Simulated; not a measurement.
# H_i (antibonding, by B) in B (R-3m), charge 0, part 2 of 2

How does the lattice of B (R-3m) respond to H_i (antibonding, by B) at charge 0, and which states lie at the filling edge? The model is a cell of 96 host atoms with 1 H put in.

Plane-wave PAW DFT, PBEsol; relaxation and single points of a defect supercell.

So far: Set-up; Relaxation, PBEsol.

**3. Single point**

Level of this step: plane-wave PAW DFT, PBEsol; single point of a neutral defect supercell on the structure relaxed with PBEsol; PAW set soft_1.

Defect states can disperse in a cell of this size, so the energy is taken again at a 2×2×2 shifted mesh, on the relaxed structure. This run also reports how far each state near the gap is spread, and the spin density at the nuclei.

The sampling is now a 2×2×2 shifted mesh.

File q0_M1.point/input.yaml:

```yaml
crystal:
  checkpoint: "../q0_M1.relax.run"
  host: checkpoint
basis:
  ecutwfc: 420
  xc_grid: 2
hamiltonian:
  xc: pbesol
  pseudopotentials: { kind: paw, paw: { folder: soft_1 }, xc_functional: pbe }
kpoints:
  mp_grid: { grid: [2, 2, 2], shift: [0.5, 0.5, 0.5] }
magnetization:
  spin_polarized: true
  initial_magnetization: 1
  spin_locking: { lock_magnetization: hard }
scf:
  occupations: { method: fermi_dirac, width: 0.01 }
  max_iter: 60
output:
  forces: true
  eigenvalues: true
  charged_corrections:
    epsilon: [10.4, 10.4, 7.74]
    static_epsilon: [10.58, 10.58, 7.78]
    defect_position: [0.809338, 0.54359, 0.249125]
  eigenstates: { localisation: true }
  populations: true
  efg: {}
checkpoint:
  read: "../q0_M1.relax.run"
  write: "../q0_M1.point.run"
  compress: false
  write_wavefunctions: false
  write_every: 100000
```

On the command line:

```
$ dft run input.yaml --threads 4 --pin off --max-ram 7536MiB --backend cpu --events-out ev --progress --plain --runs-dir out
```

Numbers of over 12 decimals in the logs are rounded to 6 here.

What it wrote:

```text
[...]
crystal.checkpoint: the structure is that of <dir>, a `relax` run, at its step 14: its result, under pbesol at a charge of 0 e; 97 atoms read, 0 with a starting moment; crystal.structure_sha256 for this input is
[...]
Crystal: 97 atoms, lattice volume = 686.379 Å³
Basis set: ecut = 420 eV, 13449 PW (Γ), exchange–correlation on 144×144×144 points (8 copies of the dense FFT grid, shifted against one another)
Bands: 242, of which v1, the nominal top of the filled ones, is band 145 counted from 1 (144 counted from 0)
Symmetry: 1 space group operations
[...]
k-points: 4 of 8 (time reversal used)
[...]
Starting moments: Σ|m| = 1 μB on 97 of 97 sites; this step starts from the density that it was given
[...]
SCF iter   7: F=-14669.446722 eV  HF=-14669.446722 eV  |F-HF|=1.10e-8  |Δ(HF+E_count)|=   8.34e-8  Δρ=5.54e-7 (↑5.45e-7 ↓5.54e-7)  dr2=2.39e-8  dr2_m=9.52e-11  M=1.000 μB ∫|m|=1.059 μB  ethr=3.46e-11  ⟨swp⟩=12.5  Hψ=9120  notcnv=0
SCF 1 converged in 7 iterations: F = -14669.446722 eV  dr2 = 2.39e-8
[...]
SCF converged after 7 iterations
Stability checked in part: among states of this total moment the steps that led to this state did not find it unstable. No probe was made; neither looks for a lower state of another moment (fixed_total_moment; see scf.lower_state_search)
Magnetization: 1.0000 μB (145.0000 up, 144.0000 down)
Absolute magnetization: 1.0606 μB (∫|ρ↑−ρ↓|, with the PAW one-centre terms)
[...]
Per-site moments (μB) at R_I (Å): [(0.000919063, 0.689623), (0.000788652, 0.687762), (0.00235044, 0.684326), [... 94 left out ...]
Free energy (F): -14669.446722 eV
[...]
Internal energy: -14669.446722 eV  (E = F + TS)
E sigma→0 (E₀):  -14669.446722 eV
Fermi energy:    9.748288 (↑ 10.151634, ↓ 9.503397) eV
[...]
--- Forces (eV/Å), atoms counted from 1 ---
  atom   1  B     -0.19273169     0.08353772    -0.05369725
  atom   2  B      0.01125954    -0.16913268    -0.07186871
  [... 23 atoms left out ...]
  atom  26  B     -0.01216631    -0.20174202    -0.07643241
  [... 25 atoms left out ...]
  atom  52  B     -0.13262344    -0.11889993     0.04963464
  [... 1 atom left out ...]
  atom  54  B     -0.05368771     0.27970242     0.02118172
  [... 3 atoms left out ...]
  atom  58  B      0.15817594     0.04783178    -0.00142053
  [... 1 atom left out ...]
  atom  60  B     -0.02280516    -0.11500992    -0.05464925
  [... 19 atoms left out ...]
  atom  80  B     -0.14027603     0.19375417     0.05278968
  atom  81  B      0.03867238     0.02933583     0.09933186
  [... 5 atoms left out ...]
  atom  87  B      0.17267990     0.09558535    -0.08417795
  [... 1 atom left out ...]
  atom  89  B      0.21435806    -0.17582035     0.02506384
  [... 7 atoms left out ...]
  atom  97  H      0.05021980     0.02483052    -0.05076914
  max |Σ_I F_I| component: 1.23e-5 eV/Å
--- PAW observables at the nuclei: V_zz in 10²¹ V/m², potentials from the cell's mean, atoms counted from 1 ---
  [... 50 lines on atoms farther from the defect left out ...]
  atom  26  B  V_zz =    -1.448932   η = 0.2338   by run symmetry: allowed
            electrostatic potential = -326.635481 V   contact ρ = 482.047073 e/Å³   contact ρ_s (e/Å³): all electrons +0.031100, valence +0.031316
  [... 50 lines on atoms farther from the defect left out ...]
  atom  52  B  V_zz =    -1.398353   η = 0.3101   by run symmetry: allowed
[...]
atom  54  B  V_zz =    -1.591173   η = 0.3246   by run symmetry: allowed
[...]
atom  58  B  V_zz =    +0.839136   η = 0.6139   by run symmetry: allowed
[...]
atom  60  B  V_zz =    +0.770603   η = 0.7523   by run symmetry: allowed
[...]
atom  80  B  V_zz =    +0.793523   η = 0.4613   by run symmetry: allowed
[...]
atom  81  B  V_zz =    +0.814237   η = 0.7032   by run symmetry: allowed
[...]
atom  87  B  V_zz =    -1.430517   η = 0.2110   by run symmetry: allowed
[...]
atom  89  B  V_zz =    -1.591746   η = 0.3286   by run symmetry: allowed
[...]
atom  97  H  V_zz =    +1.312553   η = 0.0208   by run symmetry: allowed
[...]
--- Band table (eV; the first three rows and the last of 8) ---
[...]
[... further k-points left out ...]
--- Löwdin populations: 97 sites ---
  site symbol       q [e]    m [muB]
     0      B      3.0286     0.0016
     1      B      3.0314     0.0015
  [... 23 atoms left out ...]
    25      B      3.0461     0.0036
  [... 25 atoms left out ...]
    51      B      3.0361     0.0012
  [... 1 atom left out ...]
    53      B      3.0072     0.0345
  [... 3 atoms left out ...]
    57      B      2.9331     0.0013
  [... 1 atom left out ...]
    59      B      2.9514     0.0230
  [... 19 atoms left out ...]
    79      B      2.9521     0.1291
    80      B      3.0499     0.0138
  [... 5 atoms left out ...]
    86      B      3.0331     0.0009
  [... 1 atom left out ...]
    88      B      3.0069     0.0344
  [... 7 atoms left out ...]
    96      H      0.7930     0.2282
  spilling = 0.006261 (of n_electrons = 289.000000)
```

Elapsed: 2.6 min, on 4 threads of Arm Neoverse V1, shared host; peak memory 3.8 GiB.

The column dr2 measures how far the density is from self-consistency, as an energy; F and HF (Harris–Foulkes) agree once it is small.

Under PBEsol at a 2×2×2 shifted mesh the largest force component on this structure is 0.28 eV/Å, so it isn't at rest in these settings.

From eigenstates.tsv, first k-point; energies on the run's zero. The participation number counts the atoms that a state is spread over, of 97; bands count from 0.

```tsv
spin	band	energy (eV)	occupation	participation	largest share on	share
down	138	8.009	1.00	55.8	B16	0.03
down	139	8.289	1.00	39.5	B5	0.04
down	140	8.304	1.00	41.1	B6	0.04
down	141	8.306	1.00	42.9	B28	0.05
down	142	8.860	1.00	72.6	B70	0.02
down	143	9.119	1.00	67.7	B34	0.02
down	144	9.888	0.00	22.8	H97	0.14
down	145	10.715	0.00	87.3	B35	0.02
down	146	10.723	0.00	90.5	B69	0.02
down	147	10.745	0.00	89.6	B70	0.02
down	148	10.878	0.00	74.1	B21	0.03
up	139	8.280	1.00	39.8	B5	0.04
up	140	8.292	1.00	42.7	B28	0.05
up	141	8.300	1.00	40.3	B41	0.04
up	142	8.851	1.00	73.8	B70	0.02
up	143	9.108	1.00	68.7	B34	0.02
up	144	9.499	1.00	20.2	H97	0.15
up	145	10.701	0.00	86.7	B35	0.02
up	146	10.704	0.00	89.7	B81	0.02
up	147	10.729	0.00	90.2	B70	0.02
up	148	10.854	0.00	71.4	B21	0.03
up	149	10.940	0.00	83.3	B31	0.02
```

Under PBEsol at the first k-point of a 2×2×2 shifted mesh, the highest filled state is spin up, spread over 20 of 97 atoms, and the lowest empty one, 0.39 eV above it, is spin down, spread over 23 of 97 atoms.

Valence electrons by atom (Löwdin), nearest atoms first, with the excess over far atoms of the same element, which can also hold differences between inequivalent host sites (the log counts sites from 0):

```tsv
atom	distance from the centre (Å)	electrons	excess
B81	1.13	3.050	0.070
H97	1.25	0.793	-
B54	1.59	3.007	0.028
B60	1.62	2.951	-0.028
B80	1.68	2.952	-0.028
B58	1.94	2.933	-0.047
B52	1.99	3.036	0.056
B26	2.31	3.046	0.066
```

The largest moments in the atoms' spheres: H97 0.12, B80 0.06, B79 0.06, B89 0.02, B54 0.02, B75 0.02 μB.

Contact couplings A = (2/3) μ0 ge μB gN μN ρs / (2S h), for each element's most abundant magnetic isotope:

```tsv
atom	isotope	distance from the centre (Å)	contact spin density (e/Å³)	A (MHz)
H97	1H	1.25	0.744	493.0
B80	11B	1.68	0.541	115.0
B79	11B	2.59	0.539	114.6
B89	11B	2.48	0.119	25.3
B54	11B	1.59	0.117	24.8
B35	11B	3.42	0.0805	17.1
B36	11B	3.98	0.0803	17.1
B44	11B	3.74	0.0561	11.9
B7	11B	2.86	0.0550	11.7
B64	11B	3.78	0.0409	8.7
```

From the caveats of place-levels on the PBEsol run of this state at a 2×2×2 shifted mesh, each cut to its opening words:

- charge 0 (1 μB): its sublattices stand up to 0.0064 Å off the host's, which by the two runs' forces adds about -0.01 eV to its energy against the host's, and moves the band [...]
- charge 0 (1 μB): its displacements don't fall off away from the defect: farther atoms stand 0.015 Å off the host's places

**4. Summary of results**

| Item | Value |
| --- | --- |
| charge | 0 |
| total moment | 1.00 μB, locked in the input |
| energy gained in the first finished relaxation of this state as set up | 3.76 eV, from the start as set up |
| largest displacement from the places given at the start | 1.25 Å |
| neighbours of H97 | B 1.28, B 2.02, B 2.03, B 2.06, B 2.06, B 2.43, B 2.43 Å |
| highest filled state at the first k-point | spin up, spread over 20 of 97 atoms |
| lowest empty state at the first k-point | 0.39 eV above it, spin down, spread over 23 of 97 atoms |

What this shows: At charge 0 the cell relaxes by 3.76 eV from its start (a figure that depends in part on that start) in its first finished relaxation; after the last one (PBEsol) atoms stand up to 1.25 Å from the places given at the start; at the first k-point the highest filled state is spread over 20 of 97 atoms and the lowest empty one lies 0.39 eV above it. place-levels (PBEsol) holds charge 0 at 1 μB. The energy fell by 3.764 eV from the randomly displaced start; against the sites as typed, H97 ends farthest off, by 1.25 Å, once the mean shift is taken out. H97 ends 1.25 Å from where it was put, so the defect's name tells the start alone. Limits: PBEsol makes the gap too small and tends to spread out bound carriers; force components of up to 0.28 eV/Å remain in a run at the final settings.

[Logs are printed without paths, hosts, clocks, repeated set-up lines and the standing remarks that a program may print on its own settings, such as how far it seeks lower states.]

[Hosts, paths, dates, database ids (printed as entryN), source tags and the programs' standing remarks are cut or masked in the printed files.]

[A defect's name tells the site on which it was built; relaxed atoms can leave that site.]

[For some hosts the program warned that the k-mesh of the response run may be too coarse for force constants and the static dielectric constant; such warnings are not shown here.]
